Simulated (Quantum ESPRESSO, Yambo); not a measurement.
# ZrS2 (P-3m1): G0W0 with Yambo, start to end, part 3 of 3

How does a plane-wave GW calculation on ZrS2 (P-3m1) run from the first input to the gap?

Quantum ESPRESSO 7.5 and Yambo 5.3.0; PBE and many-body steps on it, plane waves. Known limits of the many-body steps: not at the basis limit; no spin-orbit coupling.

So far. Step 3 (Bands along the symmetry lines): The gap is 1.023 eV, −0.046 eV from the run before at this level. Step 4 (Empty states on the mesh, 6×6×4 mesh, 117 bands): On this mesh the gap is 1.069 eV.

**6. Screening and self-energy, 6×6×4 mesh, 117 bands, screening to 122.5 eV**

G0W0 replaces the xc potential by the self-energy, built once from these orbitals. Only a window of levels is corrected, while the sums run over the empty bands that the input names.

This step: G0W0 on PBE, plane waves, norm-conserving pseudopotentials.

Contents of gw1.in:

```
HF_and_locXC
gw0
dyson
ppa
em1d
rim_cut
RandQpts= 1000000
RandGvec= 1 RL
EXXRLvcs= 58 Ry
VXCRLvcs= 232 Ry
Chimod= "HARTREE"
% BndsRnXp
 1 | 117 |
%
NGsBlkXp= 9 Ry
% LongDrXp
 1 | 1 | 1 |
%
% GbndRnge
 1 | 117 |
%
DysSolver= "n"
ExtendOut
PPAPntXp= 27.21138 eV
% QPkrange
 1 | 1 | 11 | 14 |
 12 | 12 | 11 | 14 |
%
```

Command:

```console
OMP_NUM_THREADS=1 mpirun -n 4 yambo -F gw1.in -J gw1 -C gw1 > gw1.log
```

The log of the run:

```text
 Yambo, version 5.3.0

 [02] CORE Variables Setup
 =========================

  [... cell, symmetries and grids as in the set-up ...]

  [02.05] Energies & Occupations
  ==============================

  [X] === General ===
  [X] Electronic Temperature                        :  0.000000  0.000000 [eV K]
  [X] Bosonic    Temperature                        :  0.000000  0.000000 [eV K]
  [X] Finite Temperature mode                       : no
  [X] El. density                                   :  0.33666E+24 [cm-3]
  [X] Fermi Level                                   :  6.440968 [eV]

  [X] === Gaps and Widths ===
  [X] Conduction Band Min                           :  1.069428 [eV]
  [X] Valence Band Max                              :  0.000000 [eV]
  [X] Filled Bands                                  :  12
  [X] Empty Bands                                   :   13  117
  [X] Direct Gap                                    :  1.627830 [eV]
  [X] Direct Gap localized at k                     :  1
  [X] Indirect Gap                                  :  1.069428 [eV]
  [X] Indirect Gap between kpts                     :   1  12
  [X] Last valence band width                       :  1.702108 [eV]
  [X] 1st conduction band width                     :  1.263477 [eV]

 [03] Transferred momenta grid and indexing
 ==========================================

 IBZ Q-points                                      :  24
 BZ  Q-points                                      :  144

 K/Q-points units:
 rlu = crystal or reduced units; cc = cartesian coordinates; iku = interal k-units

 Q [ 1]         [rlu]:  0.000000  0.000000  0.000000
 Q [ 2]         [rlu]:  0.000000  0.000000  0.250000
 Q [ 3]         [rlu]:  0.000000  0.000000 -0.500000
 Q [ 4]         [rlu]: -0.94945E-18  0.16667       0.0000
 Q [ 5]         [rlu]: -0.94945E-18  0.16667      0.25000
 Q [ 6]         [rlu]: -0.94945E-18  0.16667     -0.50000
 Q [ 7]         [rlu]: -0.18989E-17  0.33333       0.0000
 Q [ 8]         [rlu]: -0.18989E-17  0.33333      0.25000
 Q [ 9]         [rlu]: -0.18989E-17  0.33333     -0.50000
 Q [10]         [rlu]:  0.28483E-17 -0.50000       0.0000
     [... 12 further rows ...]
 Q [23]         [rlu]: -0.18989E-17  0.33333     -0.25000
 Q [24]         [rlu]: -0.166667  0.500000 -0.250000

 [04] Coloumb potential Random Integration (RIM)
 ===============================================

  [04.01] RIM initialization
  ==========================

  * Diagonal components only detected *

  8 x (sBL volume)        :  0.028645 [a.u.]
  sBZ random points       :  1000000
  Points outside the sBZ  :   7980387
  RL volume               :  0.515608 [a.u.]
  Integrated volume       :  0.516875 [a.u.]

  [04.02] RIM integrals
  =====================

  Gamma point sphere radius             :  0.055501 [a.u.]
  Points outside the sphere             :   800066
  [Int_sBZ(q=0) 1/q^2]*(Vol_sBZ)^(-1/3) =:  7.696735
                                 should be <:  7.795600

  Summary of Coulomb integrals for non-metallic bands |Q|[au] RIM/Bare

  Q [1] 0.100000E-4 0.987318 * Q [2] 0.137596 0.989928
  Q [4] 0.173344 1.086767 * Q [5] 0.221317 1.046913
  Q [22] 0.221317 1.047704 * Q [3] 0.275193 1.007135
  Q [13] 0.300241 1.031243 * Q [6] 0.325237 1.014072
  Q [14] 0.330269 1.023796 * Q [7] 0.346689 1.023817
  Q [23] 0.372996 1.019603 * Q [8] 0.372996 1.019297
  Q [15] 0.407279 1.013266 * Q [9] 0.442633 1.012208
  Q [16] 0.458626 1.014626 * Q [24] 0.478822 1.013115
  Q [17] 0.478822 1.012910 * Q [10] 0.520033 1.012294
  Q [18] 0.534854 1.009849 * Q [11] 0.537929 1.011170
  Q [12] 0.588359 1.009100 * Q [19] 0.600483 1.009522
  Q [20] 0.616046 1.008866 * Q [21] 0.660538 1.007649

 [05] Dipoles
 ============

  [05.01] Setup: observables and procedures
  =========================================

  [WARNING] [x,Vnl] slows the Dipoles computation. To neglect it rename the ns.kb_pp file

 [06] Dynamic Dielectric Matrix (PPA)
 ====================================

 [WR./gw1//ndb.pp]---------------------------------------------------------------
  Brillouin Zone Q/K grids (IBZ/BZ)                :   24  144   24  144
  RL vectors                                       :   4559 [WF]
  Coulomb cutoff potential                         : none
  Electronic Temperature                           :  0.000000 [K]
  Bosonic    Temperature                           :  0.000000 [K]
  PPA    diel. fun.  energies                      : Perdew, Burke & Ernzerhof(X)+Perdew, Burke & Ernzerhof(C)
  wavefunctions                                    : Perdew, Burke & Ernzerhof(X)+Perdew, Burke & Ernzerhof(C)
  Global Gauge                                     : length
  X matrix size                                    :  245
  X band range                                     :    1  117
  X e/h energy range                               : -1.000000 -1.000000 [eV]
  X Time ordering                                  : R
  X Hxc Kernel                                     : HARTREE
  X Drude frequency                                :  0.000000  0.000000
  X poles                                          :  100.0000 [o/o]
  RL vectors in the sum                            :   4559
  [r,Vnl] included                                 : yes
  Field direction                                  :  0.577350E-5  0.577350E-5  0.577350E-5
  BZ energy Double Grid                            : no
  BZ energy DbGd points                            : 0
  BZ Q point size factor                           : -1.000000
  X Optical Averaged directions                    : none

 [07] Local Exchange-Correlation + Non-Local Fock
 ================================================

 [VXC] Plane waves :  28651
 [EXS] Plane waves :   3657

 QP @ state[ 1 ] K range:  1  1
 QP @ state[ 1 ] b range:  11  14
 QP @ state[ 2 ] K range:  12  12
 QP @ state[ 2 ] b range:  11  14

 [xc] Functional : Perdew, Burke & Ernzerhof(X)+Perdew, Burke & Ernzerhof(C)
 [xc] LIBXC used to calculate xc functional
  PP Number of Atomic Species                      :  2
  NLCC RL compoments                               :  28651
  PP Number of Atomic Species                      :  2
  NLCC RL compoments                               :  28651

 [xc] E_xc :  -10.44509 [Ha]
      E_xc :  -20.89019 [Ry]

  Local XC kind (lXC) : Perdew, Burke & Ernzerhof(X)+Perdew, Burke & Ernzerhof(C)
  Non-Local XC kind (nlXC) : Hartree-Fock

  Corrections @ K [1] :  [eV]
 <11|nlXC|11> = -15.89455 -0.64203E-17 <11|lXC|11> = -13.58303 -0.18882E-15
 <12|nlXC|12> = -15.71203  0.20005E-17 <12|lXC|12> = -13.26534  0.18882E-15
 <13|nlXC|13> = -8.614294 -0.26750E-18 <13|lXC|13> = -14.00738 -0.94408E-16
 <14|nlXC|14> = -8.614418  0.51132E-18 <14|lXC|14> = -14.00738  0.94408E-16

  Corrections @ K [12] :  [eV]
 <11|nlXC|11> = -16.12297  0.41625E-19 <11|lXC|11> = -13.27497  0.28323E-15
 <12|nlXC|12> = -15.89191 -0.10801E-16 <12|lXC|12> = -13.09701  0.37763E-15
 <13|nlXC|13> = -8.304711 -0.11764E-17 <13|lXC|13> = -12.90075  0.000000
 <14|nlXC|14> = -8.705116 -0.46309E-18 <14|lXC|14> = -15.29715  0.000000

 [08] Dyson equation: Newton solver
 ==================================

  [08.01] G0W0 (W PPA)
  ====================

  [  GW  ] Bands range     :    1  117
  [GW/PPA] G damping       :  0.100000 [eV]

  QP @ state[ 1 ] K range:  1  1
  QP @ state[ 1 ] b range:  11  14
  QP @ state[ 2 ] K range:  12  12
  QP @ state[ 2 ] b range:  11  14

   Sc/G bands                                       :    1  117
   Sc/G damping                                     :  0.100000 ev
   Sc bands terminator                              : no
   Sx RL components                                 :   3657

   QP @ state[ 1 ] K range                          :  1  1
   QP @ state[ 1 ] b range                          :  11  14
   QP @ state[ 2 ] K range                          :  12  12
   QP @ state[ 2 ] b range                          :  11  14
   GF energies kind                                 : Perdew, Burke & Ernzerhof(X)+Perdew, Burke & Ernzerhof(C)
   GF WF`s kind                                     : Perdew, Burke & Ernzerhof(X)+Perdew, Burke & Ernzerhof(C)
   Xs energies kind                                 : Perdew, Burke & Ernzerhof(X)+Perdew, Burke & Ernzerhof(C)
   Xs WF`s kind                                     : Perdew, Burke & Ernzerhof(X)+Perdew, Burke & Ernzerhof(C)

 [11] Game Over & Game summary
```

Numbers from this step:

```
G0W0 gap on the points computed              : 2.126 eV
starting gap on the mesh                     : 1.069 eV
k of the valence top                         : 0, 0, 0
k of the conduction bottom                   : 0, -0.5, -0.5
least direct G0W0 gap on the computed points : 2.881 eV
Z at the valence top                         : 0.7730
Z at the conduction bottom                   : 0.7893
```

The gap on the mesh goes from 1.07 eV to 2.13 eV, a correction of +1.06 eV.

Limits: finite bands, cutoff and mesh; no spin-orbit coupling. v1 is the top filled band, c1 the lowest empty one. Levels before and after the correction, in eV, zero at the valence-band top of each column:

```csv
,conduction bottom,valence top
Kohn-Sham,1.07,0.00
G0W0,2.13,0.00
```

```csv
,level,energy (eV)
Kohn-Sham,Γ v2,-0.042
Kohn-Sham,Γ v1,0.000
Kohn-Sham,Γ c1-c2,1.628
Kohn-Sham,(0 -0.5 -0.5) v2,-0.928
Kohn-Sham,(0 -0.5 -0.5) v1,-0.748
Kohn-Sham,(0 -0.5 -0.5) c1,1.069
Kohn-Sham,(0 -0.5 -0.5) c2,3.272
G0W0,Γ v2,-0.025
G0W0,Γ v1,0.000
G0W0,Γ c1-c2,2.881
G0W0,(0 -0.5 -0.5) v2,-0.993
G0W0,(0 -0.5 -0.5) v1,-0.799
G0W0,(0 -0.5 -0.5) c1,2.126
G0W0,(0 -0.5 -0.5) c2,4.721
```

**7. Where the time went**

Times are wall times on the hardware named with each run, good to a factor of about two.

```csv
step,time,memory (GiB)
ground state,9.4 s,0.26
bands along the symmetry lines,8.5 s,0.22
empty states on the mesh,22 s,0.34
```

**8. Results**

```json
{
  "PBE gap": "1.02 eV, indirect",
  "G0W0 gap on the mesh": "2.13 eV",
  "G0W0 gap over the zone (rigid shift)": "2.08 eV",
  "GW settings": "6×6×4 mesh, 117 bands, screening to 122.5 eV, Godby-Needs plasmon pole",
  "known limits": "not at the basis limit; no spin-orbit coupling"
}
```

G0W0 moves the gap on the mesh from 1.07 eV to 2.13 eV (+1.06 eV), with Z of 0.77 and 0.79 at the edges. The mesh misses the band edges by 0.05 eV in all; a rigid shift gives 2.08 eV for the zone. Only 2 of the mesh's irreducible points were corrected, so a valley elsewhere could overtake. The dearest step here is «screening and self-energy». Against experiment, by G0W0@PBE: the gap of 2.08 eV lies +0.40 eV from the measured 1.68 eV (indirect, quoted 2022). The calculation has static nuclei and no excitons; a measured gap holds zero-point and thermal motion, which mostly lowers it. Bands and cutoff are finite, so the gap is not at the basis limit. The miss can reach some tenths of an eV and take either sign; the mesh is an error of its own. In the G0W0 run levels were corrected at 2 k points alone, so a gap called «on the mesh» is the least over those, and an edge elsewhere would be missed. The many-body steps are scalar-relativistic: spin-orbit coupling is not in them.

[Paths, hosts, dates, memory and timing lines, banners, echoed tables and standing remarks are left out of the program output.]

[Logs are printed without paths, hosts, clocks, repeated set-up lines and the standing remarks that a program may print on its own settings, such as how far it seeks lower states.]

[Runs of the session that timed out or met a known fault of the program may be left out.]

[Hosts, paths, dates, database ids (printed as entryN), source tags and the programs' standing remarks are cut or masked in the printed files.]
